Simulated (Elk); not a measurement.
# Energy-loss spectra of HfMoC2 at finite momentum

What would EELS show for HfMoC2 at finite q?

Program: Elk 11.2.3 (patched build). Level of theory: DFT, PBEsol, all-electron APW+lo, Dirac cores, scalar-relativistic bands, RPA, finite momentum transfer. Results are calculated unless marked as measured.

## (1) Starting point

Symmetry: P4/mmm, No. 123, tetragonal system. Conventional cell: a = 3.191 Å, b = 3.191 Å, c = 4.485 Å, α = 90.00°, β = 90.00°, γ = 90.00°. Nearest to Hf lie 6 C at 2.24 to 2.26 Å. Nearest to Mo lie 6 C at 2.24 to 2.26 Å. C has 2 Mo at 2.24 Å and 4 Hf at 2.26 Å nearest. C has 2 Hf at 2.24 Å and 4 Mo at 2.26 Å nearest. Farther neighbours are not listed.

## (2) Ground state

The self-consistent density comes first; it also tells whether there is a gap, which decides the occupations and the need for a Drude term.

This step: DFT, PBEsol, all-electron APW+lo, Dirac cores, scalar-relativistic bands, ground state (Elk 11.2.3 (patched build)).

elk.in

```
tasks
  0
  120

xctype
  22

nempty
  14

lorbcnd
  .true.

rgkmax
  7.0

swidth
  0.0018375

maxscl
  100

epsengy
  1e-05

sppath
  './'

avec
  6.0309154178 0.0000000000 0.0000000000
  0.0000000000 6.0309154178 0.0000000000
  0.0000000000 0.0000000000 8.4757315840

atoms
  3
  'Hf.in'
  1
  0.0000000000 0.0000000000 0.0000000000   0.000 0.000 0.000
  'Mo.in'
  1
  0.5000000000 0.5000000000 0.5000000000   0.000 0.000 0.000
  'C.in'
  2
  0.5000000000 0.5000000000 0.0000000000   0.000 0.000 0.000
  0.0000000000 0.0000000000 0.5000000000   0.000 0.000 0.000

ngridk
  8 8 6

vkloff
  0.5000 0.5000 0.5000
```

Run with:

```console
> OMP_NUM_THREADS=2 elk
```

Numbers of over 12 decimals in the logs are rounded to 6 here.

The program printed:

```text
┌─────────────────────────┐
│ Elk code version 11.2.3 │
└─────────────────────────┘

All units are atomic (Hartree, Bohr, etc.)

┌─────────────────────────────────────────────────┐
│ Ground-state run starting from atomic densities │
└─────────────────────────────────────────────────┘

Lattice vectors :
   6.030915418       0.000000000       0.000000000
   0.000000000       6.030915418       0.000000000
   0.000000000       0.000000000       8.475731584

Reciprocal lattice vectors :
   1.041829452       0.000000000       0.000000000
[...]
interstitial                :    5.818993212
 muffin-tins (core leakage)
  species : 1 (Hf)
[...]
species : 2 (Mo)
[...]
species : 3 (C)
   atom 1                    :    4.769257816     (  0.1848665672E-04)
   atom 2                    :    4.722075609     (  0.1834750506E-04)
 total in muffin-tins        :    120.1810068
 total calculated charge     :    125.9991970
 total charge                :    126.0000000
 error                       :   0.8030262969E-03

┌──────────────────────────────┐
│ Self-consistent loop stopped │
└──────────────────────────────┘

Wrote STATE.OUT
[key lines of the parts left out:]
total energy                :     -19216.675494463
```

The job ended after 37 s (2 threads of Arm Neoverse V2, shared host; peak memory 0.12 GiB; 70 s of CPU time).

Read-outs, printed or worked out from the files:

```
total energy           : -19217 Ha
Fermi energy           : 12.40 eV
DOS at the Fermi level : 2.171 states/eV/cell
```

There are states at the Fermi level within the smearing, so the occupations stay smeared.

## (3) Loss at finite momentum

The inverse dielectric function at finite momentum is what electrons and inelastic X-rays measure.

This step: DFT, PBEsol, all-electron APW+lo, Dirac cores, scalar-relativistic bands, RPA, finite momentum transfer (Elk 11.2.3 (patched build)).

Edit elk.in of step 2 so:

```diff
@@ -1,4 +1,12 @@
 tasks
-  0
-  120
+  320
+
+fxctype
+  1
+
+gmaxrf
+  1.5
+
+vecql
+  0.1250000000 0.0000000000 0.0000000000
 
@@ -17,9 +25,7 @@
 swidth
-  0.0018375
+  0.0110248
 
-maxscl
-  100
-
-epsengy
-  1e-05
+wplot
+  400 100 0
+  0.0 1.10248
```

Run with:

```console
> OMP_NUM_THREADS=2 elk
```

The program printed:

```text
┌─────────────────────────────────┐
│ Elk code version 11.2.3 started │
└─────────────────────────────────┘

Info(readinput): the functional depends on the density's gradient
 muffin-tin radial points multiplied by    2.00000
 (not where nrmtscf is given)

┌────────────────────┐
│ Current task : 320 │
└────────────────────┘
Info(checkmt): changed muffin-tin radius of species 1 (Hf) from   2.8000 to   2.5491
Info(checkmt): changed muffin-tin radius of species 2 (Mo) from   2.6000 to   2.5688
Info(checkmt): changed muffin-tin radius of species 3 (C) from   1.8000 to   1.6191

Warning(linengy): could not find 2 linearisation energies in s.c. loop 1

Info(tddftlr):
 Dielectric tensor written to EPSILON_TDDFT.OUT
 Inverse written to EPSINV_TDDFT.OUT
 q-vector (lattice coordinates) :
  0.1250000000       0.000000000       0.000000000
 q-vector length :   0.1302286815

┌──────────────────┐
│ Elk code stopped │
└──────────────────┘
```

Wall time 4.2 min (2 threads); peak memory 0.08 GiB; 8.4 min of CPU time.

This step gave:

* centre of weight of the strongest loss peak in the window: 24.57 eV

|q| = 0.25 Å⁻¹. The momentum lies along (1.00, 0.00, 0.00); sum at mesh points, not converged in k. Table of loss function −Im 1/ε(q,E), q = 0.25 Å⁻¹ by energy loss; read off at these points:

```tsv
energy loss (eV)	loss function −Im 1/ε(q,E), q = 0.25 Å⁻¹
1.0	0.0182
2.0	0.0564
3.0	0.0635
4.0	0.0710
5.0	0.0845
6.0	0.110
7.0	0.129
8.0	0.140
9.0	0.160
10.0	0.208
11.0	0.240
12.0	0.246
13.0	0.248
14.0	0.326
15.0	0.407
16.0	0.530
17.0	0.636
18.0	0.650
19.0	0.798
20.0	0.933
21.0	1.17
22.0	1.57
23.0	1.60
24.0	1.69
25.0	1.99
25.3	2.05
26.0	2.00
27.0	1.51
28.0	0.925
29.0	0.597
```

The loss function −Im 1/ε(q,E), q = 0.25 Å⁻¹ has its highest peak at 25.3 eV.

## (4) Loss at larger momentum

Edit elk.in of step 3 so:

```diff
@@ -10,3 +10,3 @@
 vecql
-  0.1250000000 0.0000000000 0.0000000000
+  1.5000000000 0.0000000000 0.0000000000
 
@@ -29,3 +29,3 @@
   400 100 0
-  0.0 1.10248
+  0.0 1.46997
```

Run with:

```console
> OMP_NUM_THREADS=2 elk
```

The program printed:

```text
┌─────────────────────────────────┐
│ Elk code version 11.2.3 started │
└─────────────────────────────────┘

Info(readinput): the functional depends on the density's gradient
 muffin-tin radial points multiplied by    2.00000
 (not where nrmtscf is given)

┌────────────────────┐
│ Current task : 320 │
└────────────────────┘
Info(checkmt): changed muffin-tin radius of species 1 (Hf) from   2.8000 to   2.5491
Info(checkmt): changed muffin-tin radius of species 2 (Mo) from   2.6000 to   2.5688
Info(checkmt): changed muffin-tin radius of species 3 (C) from   1.8000 to   1.6191

Warning(linengy): could not find 2 linearisation energies in s.c. loop 1

Info(tddftlr):
 Dielectric tensor written to EPSILON_TDDFT.OUT
 Inverse written to EPSINV_TDDFT.OUT
 q-vector (lattice coordinates) :
   1.500000000       0.000000000       0.000000000
 q-vector length :    1.562744179

┌──────────────────┐
│ Elk code stopped │
└──────────────────┘
```

The job ended after 4.1 min (2 threads; peak memory 0.08 GiB; 8.3 min of CPU time).

|q| = 2.95 Å⁻¹. The momentum lies along (1.00, 0.00, 0.00); sum at mesh points, not converged in k. Table of loss function −Im 1/ε(q,E), q = 2.95 Å⁻¹ by energy loss; read off at these points:

```tsv
energy loss (eV)	loss function −Im 1/ε(q,E), q = 2.95 Å⁻¹
1.0	0.0127
2.0	0.00950
3.0	0.0145
4.0	0.0305
5.0	0.0558
6.0	0.0517
7.0	0.0550
8.0	0.0676
9.0	0.0684
10.0	0.0610
11.0	0.0736
12.0	0.0951
13.0	0.0953
14.0	0.0973
15.0	0.120
16.0	0.140
17.0	0.159
18.0	0.170
19.0	0.144
20.0	0.133
21.0	0.143
22.0	0.158
23.0	0.164
24.0	0.149
25.0	0.162
26.0	0.166
26.4	0.171
27.0	0.159
28.0	0.158
29.0	0.138
30.0	0.168
31.0	0.159
32.0	0.180
33.0	0.217
34.0	0.249
35.0	0.289
36.0	0.271
37.0	0.268
38.0	0.288
38.2	0.292
39.0	0.268
```

The most distinct maxima of the loss function −Im 1/ε(q,E), q = 2.95 Å⁻¹ lie at 17.9, 26.4, 35.0 and 38.2 eV, the highest at 38.2 eV. 

## (5) Outcome

| Property | Result |
| --- | --- |
| centre of weight of the strongest loss peak in the window (loss at finite momentum, q = 0.25 per Å) | 24.6 eV |

**Reading.** At q = 0.25 Å⁻¹ the loss function has distinct maxima near 25.2 eV. Heights and fine structure depend on the k-mesh and the broadening typed. Spin-orbit coupling is left out although heavy atoms are present. The window ends at 30 eV, and stronger loss can lie above it. Besides steps told in other documents, this task had 1 run with a known fault of program or setting; those not told in a step above aren't shown.

[Machine, clock and banner lines and Python warnings are left out of the logs.]

[Logs are printed without paths, hosts, clocks, repeated set-up lines and the standing remarks that a program may print on its own settings, such as how far it seeks lower states.]

[Hosts, paths, dates, database ids (printed as entryN), source tags and the programs' standing remarks are cut or masked in the printed files.]
